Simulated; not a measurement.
# Tc of Ta (Im-3m) from its phonons

Aim: the phonon-mediated transition temperature of Ta (Im-3m) at ambient pressure, over a range of μ*. The cell shown first is a relaxed one, from steps not shown here.

Method: DFT PBE, scalar-relativistic, plane waves, PAW; PAW set soft_1, in the first sound run; inputs show where later runs differ.

The experiments to compare with:

For Ta (foil much thicker than the skin depth), “Surface-resistance measurements using superconducting stripline resonators” (2013, arxiv:1309.5331) gives, by microwave stripline resonator: superconducting transition temperature (superconducting transition seen in surface resistance) 4.5 K.

## Step 1: The cell after earlier relaxation steps

Symmetry: Im-3m, No. 229, cubic system. Conventional cell: a = 3.316 Å, b = 3.316 Å, c = 3.316 Å, α = 90.00°, β = 90.00°, γ = 90.00°. Nearest to Ta lie 8 Ta at 2.87 Å.

Coordinates:

```cif
data_structure
_symmetry_space_group_name_H-M 'Im-3m'
_symmetry_Int_Tables_number 229
_cell_length_a 3.3158
_cell_length_b 3.3158
_cell_length_c 3.3158
_cell_angle_alpha 90.000
_cell_angle_beta 90.000
_cell_angle_gamma 90.000
_cell_volume 36.45
loop_
_atom_site_label
_atom_site_type_symbol
_atom_site_symmetry_multiplicity
_atom_site_Wyckoff_symbol
_atom_site_fract_x
_atom_site_fract_y
_atom_site_fract_z
_atom_site_occupancy
Ta1 Ta 2 a 0.00000 0.00000 0.00000 1
```

## Step 2: Coupling and resistivity: finite displacements

The run that gives the couplings also evaluates McMillan's and Allen and Dynes's formulas and, where asked, the Eliashberg equations, over a range of μ*.

input.yaml

```yaml
crystal:
  lattice:
    - [-1.6578762662, 1.6578762662, 1.6578762662]
    - [1.6578762662, -1.6578762662, 1.6578762662]
    - [1.6578762662, 1.6578762662, -1.6578762662]
  atoms:
    - { symbol: Ta, position: [0.0, 0.0, 0.0] }
kpoints:
  mp_grid: { grid: [12, 12, 12] }
hamiltonian:
  xc: pbe
  pseudopotentials: { kind: paw, paw: { folder: soft_1 } }
scf:
  occupations: { method: methfessel_paxton, width: 0.2 }
output:
  eigenvalues: true
phonons:
  method: fd
  supercell: [4, 4, 4]
  temperatures: { t_max: 1000, t_step: 50 }
  qpath:
    path:
      - [[0.0, 0.0, 0.0], [0.5, -0.5, 0.5], [0.0, 0.0, 0.5], [0.0, 0.0, 0.0], [0.25, 0.25, 0.25], [0.5, -0.5, 0.5]]
      - [[0.25, 0.25, 0.25], [0.0, 0.0, 0.5]]
    npoints: 6
  electrical_resistivity:
    mesh: [20, 20, 20]
    temperatures: [20.0, 50.0, 80.0, 100.0, 150.0, 200.0, 273.0, 300.0, 400.0, 500.0, 600.0, 800.0]
  superconductivity: { mesh: [20, 20, 20], eliashberg_equations: false }
```

Run with:

```console
$ dft run input.yaml --threads 16 --pin off --max-ram 92160MiB --backend cuda --events-out ev --progress --plain --runs-dir out --max-vram 78GiB
```

Numbers of over 12 decimals in the logs are rounded to 6 here.

The log of the run:

```text
Engine: dft, aarch64-unknown-linux-gnu
Pseudopotentials: kind: paw
Pseudopotential: Ta, paw, valence charge 13, recommended cutoff 420 eV (normal), soft_1/Ta.paw
Functional definition: PBE
  parameter kappa = 0.804
  parameter beta = 0.066725
  exchange = pbe_x(kappa = kappa, mu = beta*pi^2/3)
  correlation = pbe_c(beta = beta)
[...]
Crystal: 64 atoms, lattice volume = 1166.531 Å³
Basis set: ecut = 420 eV, 22831 PW (Γ), exchange–correlation on 160×160×160 points (8 copies of the dense FFT grid, shifted against one another)
Bands: 704, of which v1, the nominal top of the filled ones, is band 416 counted from 1 (415 counted from 0)
Symmetry: 3072 space group operations
k-points: 4 of 27
Non-local potential: Ta, projectors of the file, l = 0: 3, l = 1: 2, l = 2: 2, l = 3: 1
PAW form: soft (Blöchl's): semilocal exchange-correlation on the pseudo side does not see the compensation charge
PAW one-centre angular grid: Ta, 590 points (default); XC on 64 Gauss nodes
Initial density: handed on by an earlier stage of this run
Initial wavefunctions: those handed on with the density
[...]
Functional: x = pbe(κ = 0.804, μ = 0.219515), c = pbe(β = 0.066725)
SCF iter   1: F=—  HF=-635726.409781 eV  |F-HF|=—  |Δ(HF+E_count)|=         —  Δρ=1.73e-8  dr2=3.33e-12  ethr=1.00e-12  ⟨swp⟩=3.0  Hψ=6371  notcnv=0
preconditioner: auto → Kerker (q_TF=auto, 2.579 Å⁻¹)  [metal: Δε(μ)=0.021 eV  Ē_g=8.111 eV  σ=0.200 eV  W_gap=0.09  n_scr=320 (ndim 8)  ℏωp=19.4 eV  f_vac=0.000  D(μ)=119.18/eV (n_scr^D=1552)]
SCF iter   2: F=-635726.409781 eV  HF=-635726.409781 eV  |F-HF|=2.33e-10  |Δ(HF+E_count)|=  1.16e-10  S|Δr|=    0.00e0  Δρ=9.78e-9  dr2=1.15e-12  ethr=1.00e-12  ⟨swp⟩=4.0  Hψ=4479  notcnv=0
SCF 1 converged in 2 iterations: F = -635726.409781 eV  dr2 = 1.15e-12
  greatest PAW one-centre occupation: 0.999 electrons in one spin orbital (limit 2), on the Ta atom at site 63 (counted from 0), in its partial waves of l = 0
[...]
Symmetry: 8 space group operations
k-points: 6 of 27 (time reversal used)
[...]
iter 1 solved again at ethr=1.62e-8 eV; its pass at ethr=3.10e-3 eV (dr2=1.35e-4 eV) is discarded
[...]
SCF iter   7: F=-635726.409755 eV  HF=-635726.409755 eV  |F-HF|=1.16e-10  |Δ(HF+E_count)|=  1.16e-10  S|Δr|=    0.00e0  Δρ=2.81e-9  dr2=1.33e-13  ethr=1.00e-12  ⟨swp⟩=4.0  Hψ=10580  notcnv=0
SCF 2 converged in 7 iterations: F = -635726.409755 eV  dr2 = 1.33e-13
  greatest PAW one-centre occupation: 0.999 electrons in one spin orbital (limit 2), on the Ta atom at site 5 (counted from 0), in its partial waves of l = 0
[...]
Crystal: 1 atoms, lattice volume = 18.227 Å³
Basis set: ecut = 420 eV, 369 PW (Γ), exchange–correlation on 40×40×40 points (8 copies of the dense FFT grid, shifted against one another)
Bands: 11, of which v1, the nominal top of the filled ones, is band 7 counted from 1 (6 counted from 0)
[...]
SCF iter   1: F=—  HF=-9933.338138 eV  |F-HF|=—  |Δ(HF+E_count)|=         —  Δρ=4.14e-2  dr2=3.30e-1  ethr=3.10e-3  ⟨swp⟩=5.0  Hψ=4268  notcnv=0
preconditioner: auto → none  [metal: Δε(μ)=0.036 eV  Ē_g=8.399 eV  σ=0.200 eV  W_gap=0.15  n_scr=0 (ndim 8)  ℏωp=19.4 eV  f_vac=0.000  D(μ)=2.13/eV (n_scr^D=18)]
SCF iter   2: F=—  HF=-9933.225550 eV  |F-HF|=—  |Δ(HF+E_count)|=   1.13e-1  S|Δr|=    0.00e0  Δρ=1.51e-2  dr2=2.13e-2  ethr=2.54e-3  ⟨swp⟩=2.6  Hψ=1886  notcnv=0
SCF iter   3: F=—  HF=-9933.224811 eV  |F-HF|=—  |Δ(HF+E_count)|=   7.39e-4  S|Δr|=    0.00e0  Δρ=4.78e-3  dr2=1.38e-3  ethr=1.64e-4  ⟨swp⟩=2.0  Hψ=1002  notcnv=0
SCF iter   4: F=—  HF=-9933.225167 eV  |F-HF|=—  |Δ(HF+E_count)|=   3.56e-4  S|Δr|=    0.00e0  Δρ=1.77e-4  dr2=1.49e-6  ethr=1.06e-5  ⟨swp⟩=1.0  Hψ=792  notcnv=0
SCF iter   5: F=—  HF=-9933.225153 eV  |F-HF|=—  |Δ(HF+E_count)|=   1.44e-5  S|Δr|=    0.00e0  Δρ=2.62e-5  dr2=2.59e-8  ethr=1.15e-8  ⟨swp⟩=2.1  Hψ=1254  notcnv=0
SCF iter   6: F=—  HF=-9933.225153 eV  |F-HF|=—  |Δ(HF+E_count)|=   4.83e-9  S|Δr|=    0.00e0  Δρ=3.58e-6  dr2=6.49e-10  ethr=1.99e-10  ⟨swp⟩=2.4  Hψ=1235  notcnv=0
SCF iter   7: F=-9933.225153 eV  HF=-9933.225153 eV  |F-HF|=5.46e-12  |Δ(HF+E_count)|=  3.02e-10  S|Δr|=    0.00e0  Δρ=1.13e-7  dr2=1.34e-12  ethr=1.00e-12  ⟨swp⟩=3.0  Hψ=1646  notcnv=0
SCF 3 converged in 7 iterations: F = -9933.225153 eV  dr2 = 1.34e-12
[...]
SCF converged after 2 iterations
[...]
Hall coefficient in a weak field at 50 K (a third of the trace): 9.634e-11 m³/C (as a tensor it moves by 5.8 % between the two finest meshes); by each state's relaxation time: 9.855e-11 m³/C; by a constant relaxation time: 7.907e-11 m³/C
  mean free path at 80 K (of a tensor a third of its trace): 18.9 nm by what each carries, 16.4 by the Fermi surface alone
  Hall coefficient in a weak field at 80 K (a third of the trace): 9.814e-11 m³/C (as a tensor it moves by 5.9 % between the two finest meshes); by each state's relaxation time: 9.732e-11 m³/C; by a constant relaxation time: 7.888e-11 m³/C
  mean free path at 100 K (of a tensor a third of its trace): 13.1 nm by what each carries, 11.6 by the Fermi surface alone
  Hall coefficient in a weak field at 100 K (a third of the trace): 9.822e-11 m³/C (as a tensor it moves by 5.9 % between the two finest meshes); by each state's relaxation time: 9.659e-11 m³/C; by a constant relaxation time: 7.878e-11 m³/C
  mean free path at 150 K (of a tensor a third of its trace): 7.62 nm by what each carries, 6.80 by the Fermi surface alone
  Hall coefficient in a weak field at 150 K (a third of the trace): 9.833e-11 m³/C (as a tensor it moves by 5.8 % between the two finest meshes); by each state's relaxation time: 9.602e-11 m³/C; by a constant relaxation time: 7.857e-11 m³/C
  mean free path at 200 K (of a tensor a third of its trace): 5.46 nm by what each carries, 4.88 by the Fermi surface alone
  Hall coefficient in a weak field at 200 K (a third of the trace): 9.854e-11 m³/C (as a tensor it moves by 5.7 % between the two finest meshes); by each state's relaxation time: 9.605e-11 m³/C; by a constant relaxation time: 7.841e-11 m³/C
  mean free path at 273 K (of a tensor a third of its trace): 3.90 nm by what each carries, 3.48 by the Fermi surface alone
  Hall coefficient in a weak field at 273 K (a third of the trace): 9.896e-11 m³/C (as a tensor it moves by 5.5 % between the two finest meshes); by each state's relaxation time: 9.635e-11 m³/C; by a constant relaxation time: 7.824e-11 m³/C
  mean free path at 300 K (of a tensor a third of its trace): 3.53 nm by what each carries, 3.15 by the Fermi surface alone
  Hall coefficient in a weak field at 300 K (a third of the trace): 9.914e-11 m³/C (as a tensor it moves by 5.5 % between the two finest meshes); by each state's relaxation time: 9.650e-11 m³/C; by a constant relaxation time: 7.819e-11 m³/C
  mean free path at 400 K (of a tensor a third of its trace): 2.63 nm by what each carries, 2.33 by the Fermi surface alone
  Hall coefficient in a weak field at 400 K (a third of the trace): 9.997e-11 m³/C (as a tensor it moves by 5.3 % between the two finest meshes); by each state's relaxation time: 9.721e-11 m³/C; by a constant relaxation time: 7.805e-11 m³/C
  mean free path at 500 K (of a tensor a third of its trace): 2.10 nm by what each carries, 1.85 by the Fermi surface alone
  Hall coefficient in a weak field at 500 K (a third of the trace): 1.010e-10 m³/C (as a tensor it moves by 5.3 % between the two finest meshes); by each state's relaxation time: 9.813e-11 m³/C; by a constant relaxation time: 7.794e-11 m³/C
  mean free path at 600 K (of a tensor a third of its trace): 1.75 nm by what each carries, 1.54 by the Fermi surface alone
  Hall coefficient in a weak field at 600 K (a third of the trace): 1.022e-10 m³/C (as a tensor it moves by 5.3 % between the two finest meshes); by each state's relaxation time: 9.919e-11 m³/C; by a constant relaxation time: 7.784e-11 m³/C
  mean free path at 800 K (of a tensor a third of its trace): 1.33 nm by what each carries, 1.15 by the Fermi surface alone
  Hall coefficient in a weak field at 800 K (a third of the trace): 1.049e-10 m³/C (as a tensor it moves by 5.2 % between the two finest meshes); by each state's relaxation time: 1.017e-10 m³/C; by a constant relaxation time: 7.768e-11 m³/C
  the resistivity times a path that all electrons share, by the Fermi surface of the deck's mesh alone (a third of the trace): 4.316e-16 Ω·m²
  not converged in the mesh (λ_tr; the resistivity at 20 K by 5.19 %; the resistivity at 50 K by 5.27 %; the resistivity at 80 K by 5.59 %; the resistivity at 100 K by 5.70 %; the resistivity at 150 K by 5.82 %; the resistivity at 200 K by 5.90 %; the resistivity at 273 K by 6.00 %; the resistivity at 300 K by 6.03 %; the resistivity at 400 K by 6.11 %; the resistivity at 500 K by 6.14 %; the resistivity at 600 K by  [...]
  vibrations of 64 cells: unjudged by the run; compare a larger repeat
  the changes of the potential over all sites missed a rigid shift's by 0.00 % (the site terms' by 0.00 %)
  at the force constants' own smearing the fine mesh and the k-points of their solves give squared frequencies that differ by 14.1 % of the larger at the most, at (0.25, 0.25, -0.25)
--- Superconductivity: potentials and phonons of a 4×4×4 supercell ---
  pairing by harmonic phonons, in the closed forms alone; spin fluctuations are left out, and so is spin–orbit coupling
           mesh         λ    ħω_log (meV)  μ* declared at (meV)
       20×20×20    0.9405          12.227               13.600
       10×10×10    0.9360          12.233               13.566
          5×5×5    0.9012          12.925               13.962
  λ by the species' shares of the modes' patterns: Ta 0.9405
  transition temperature on the deck's mesh (K), isotropic and anisotropic, restricted to the Fermi surface (FSR) and over the full bandwidth (FBW), and the last with the density of states resolved in a narrower window:
        μ*   McMillan   Allen–Dynes      iso. FSR      iso. FBW    aniso. FSR    aniso. FBW  narrow window
      0.08      9.904        10.504             -             -             -             -              -
      0.10      8.958         9.453             -             -             -             -              -
      0.12      8.034         8.441             -             -             -             -              -
      0.13      7.582         7.950             -             -             -             -              -
      0.14      7.137         7.470             -             -             -             -              -
      0.16      6.271         6.542             -             -             -             -              -
      0.20      4.654         4.828             -             -             -             -              -
  not judged without the Eliashberg equations: between neighbouring meshes, the two finest first, λ moves by 0.48 % and 3.72 %
  vibrations of 64 cells: unjudged by the run; compare a larger repeat
  the changes of the potential over all sites missed a rigid shift's by 0.00 % (the site terms' by 0.00 %)
  at the force constants' own smearing the fine mesh and the k-points of their solves give squared frequencies that differ by 14.1 % of the larger at the most, at (0.25, 0.25, -0.25)
```

It took 27 s on 1 × NVIDIA GB200 with 16 threads of Arm Neoverse V2, shared host; peak memory 2.8 GiB; 4.5 min of CPU time.

Reading the cycles: dr2 is the Hartree energy of the density residual (eV), the measure of convergence; HF is the Harris–Foulkes estimate of the energy, which meets the free energy F at convergence.

Numbers from this step:

- volume per atom: 18.23 Å³/atom
- metallic on mesh: yes
- gap on the k-mesh: 0 eV
- zero-point energy: 0.02001 eV/cell
- share of imaginary modes in the plain interpolation between solved wavevectors: 0
- highest frequency, solved or plainly interpolated: 163.7 cm⁻¹
- Debye temperature (second moment): 208 K
- resistivity at 300 K: 13.69 μΩ cm
- coupling constant λ: 0.9405
- density of states at the Fermi level: 0.6545 states/eV a spin and cell
- log mean phonon energy ħω_log: 12.23 meV
- transport coupling constant λ_tr: 0.9038, 0.9038, 0.9038 (xx, yy, zz)
- Drude plasma energy: 8.703, 8.703, 8.703 eV (xx, yy, zz)
- resistivity times mean free path: 4.316, 4.316, 4.316 × 10⁻¹⁶ Ω m² (xx, yy, zz)
- second-moment phonon energy ħω₂: 13.6 meV
- coupling λ by branch: 0.398, 0.313, 0.23 (branches by rank of frequency)

Transition temperatures:

```
  μ*  McMillan Tc (K)  Allen–Dynes Tc (K)
0.08              9.9                10.5
 0.1             8.96                9.45
0.12             8.03                8.44
0.13             7.58                7.95
0.14             7.14                7.47
0.16             6.27                6.54
 0.2             4.65                4.83
```

## Step 3: Coupling and resistivity: r2SCAN at its own relaxed cell

The functional sets the lattice constant, the bands and the force constants.

This step: DFT r2SCAN, scalar-relativistic, plane waves, PAW; PAW set soft_1.

input.yaml, as its differences from that of step 2:

```diff
@@ -2,5 +2,5 @@
   lattice:
-    - [-1.6578762662, 1.6578762662, 1.6578762662]
-    - [1.6578762662, -1.6578762662, 1.6578762662]
-    - [1.6578762662, 1.6578762662, -1.6578762662]
+    - [-1.6516819436, 1.6516819436, 1.6516819436]
+    - [1.6516819436, -1.6516819436, 1.6516819436]
+    - [1.6516819436, 1.6516819436, -1.6516819436]
   atoms:
@@ -10,3 +10,3 @@
 hamiltonian:
-  xc: pbe
+  xc: r2scan
   pseudopotentials: { kind: paw, paw: { folder: soft_1 } }
@@ -17,4 +17,4 @@
 phonons:
-  method: fd
-  supercell: [4, 4, 4]
+  method: dfpt
+  qmesh: [4, 4, 4]
   temperatures: { t_max: 1000, t_step: 50 }
```

The log of the run:

```text
[...]
Crystal: 1 atoms, lattice volume = 18.024 Å³
Basis set: ecut = 500 eV, 459 PW (Γ), exchange–correlation on 120×120×120 points (125 copies of the dense FFT grid, shifted against one another)
Bands: 11, of which v1, the nominal top of the filled ones, is band 7 counted from 1 (6 counted from 0)
Symmetry: 48 space group operations
k-points: 163 of 1728 (irreducible under 8 space group operations, time reversal used)
[...]
SCF iter   2: F=—  HF=-9945.150854 eV  |F-HF|=—  |Δ(HF+E_count)|=   1.04e-2  S|Δr|=    0.00e0  Δρ=1.74e-2  dr2=2.86e-2  dr2_τ=1.03e-2  ethr=2.19e-3  ⟨swp⟩=2.1  Hψ=3244  notcnv=0
[...]
SCF iter   8: F=-9945.162265 eV  HF=-9945.162265 eV  |F-HF|=3.64e-12  |Δ(HF+E_count)|=  1.27e-11  S|Δr|=    0.00e0  Δρ=5.65e-8  dr2=5.62e-13  dr2_τ=1.08e-13  ethr=1.00e-12  ⟨swp⟩=5.3  Hψ=6498  notcnv=0
SCF 1 converged in 8 iterations: F = -9945.162265 eV  dr2 = 5.62e-13
[...]
DFPT response loops at Γ: preconditioner auto → Kerker (q_TF=auto, 2.584 Å⁻¹) (partly filled bands, converged f_vac=0.000); β = 1.00, the filter's whole step (`scf.mixing.beta` (0.50) is not read by the response loops under this deck's `scf.mixing.preconditioner`; to damp them name `kerker` or `kerker_dos`, under which they read `scf.mixing.beta`, and type it under 1.00, their step now; both keys bind the ground state too); Broyden in place of MSR1
[...]
NSCF: frozen V_eff on 72 k-points, pencils in batches of 32, up to order 44
[...]
NSCF: frozen V_eff on 1872 k-points
[...]
k-points: 72 of 1728
[...]
SCF iter   1: F=—  HF=-9945.161233 eV  |F-HF|=—  |Δ(HF+E_count)|=         —  Δρ=4.00e-2  dr2=2.85e-1  dr2_τ=1.65e-2  ethr=2.20e-3  ⟨swp⟩=1.0  Hψ=5704  notcnv=0
[...]
SCF 2 converged in 8 iterations: F = -9945.162265 eV  dr2 = 5.66e-13
[...]
SCF converged after 8 iterations
[...]
not converged in the mesh (λ; the resistivity at 20 K by 4.24 %; the resistivity at 50 K by 4.76 %; the resistivity at 80 K by 5.17 %; the resistivity at 100 K by 5.30 %; the resistivity at 150 K by 5.44 %; the resistivity at 200 K by 5.50 %; the resistivity at 273 K by 5.60 %; the resistivity at 300 K by 5.64 %; the resistivity at 400 K by 5.78 %; the resistivity at 500 K by 5.87 %; the resistivity at 600 K by 5.9 [...]
  vibrations of 64 cells: unjudged by the run; compare a larger repeat
[...]
--- Superconductivity: potentials and phonons of a 4×4×4 supercell ---
[...]
mesh         λ    ħω_log (meV)  μ* declared at (meV)
       20×20×20    1.0281          12.250               13.687
       10×10×10    1.0066          12.229               13.634
          5×5×5    0.9713          12.946               14.075
  λ by the species' shares of the modes' patterns: Ta 1.0281
[...]
0.08     11.285        12.072             -             -             -             -              -
      0.10     10.323        10.979             -             -             -             -              -
      0.12      9.377         9.923             -             -             -             -              -
      0.13      8.911         9.409             -             -             -             -              -
      0.14      8.451         8.905             -             -             -             -              -
      0.16      7.549         7.924             -             -             -             -              -
      0.20      5.836         6.087             -             -             -             -              -
[...]
vibrations of 64 cells: unjudged by the run; compare a larger repeat
[...]
```

Wall time 79 s (1 × NVIDIA GB200 with 16 threads); peak memory 2.5 GiB.

This step gave:

```
volume per atom                                   : 18.02 Å³/atom
zero-point energy                                 : 0.01936 eV/cell
highest frequency, solved or plainly interpolated : 167.7 cm⁻¹
Debye temperature (second moment)                 : 202 K
resistivity at 300 K                              : 14.63 μΩ cm
coupling constant λ                               : 1.028
density of states at the Fermi level              : 0.613 states/eV a spin and cell
log mean phonon energy ħω_log                     : 12.25 meV
transport coupling constant λ_tr                  : 0.9948, 0.9948, 0.9948 (xx, yy, zz)
Drude plasma energy                               : 8.814, 8.814, 8.814 eV (xx, yy, zz)
resistivity times mean free path                  : 4.363, 4.363, 4.363 × 10⁻¹⁶ Ω m² (xx, yy, zz)
second-moment phonon energy ħω₂                   : 13.69 meV
coupling λ by branch                              : 0.439, 0.347, 0.242 (branches by rank of frequency)
```

Transition temperatures:

```
  μ*  McMillan Tc (K)  Allen–Dynes Tc (K)
0.08             11.3                12.1
 0.1             10.3                  11
0.12             9.38                9.92
0.13             8.91                9.41
0.14             8.45                 8.9
0.16             7.55                7.92
 0.2             5.84                6.09
```

[end of part 1 of 2]

[Logs are printed without paths, hosts, clocks, repeated set-up lines and the standing remarks that a program may print on its own settings, such as how far it seeks lower states.]

[Hosts, paths, dates, database ids (printed as entryN), source tags and the programs' standing remarks are cut or masked in the printed files.]
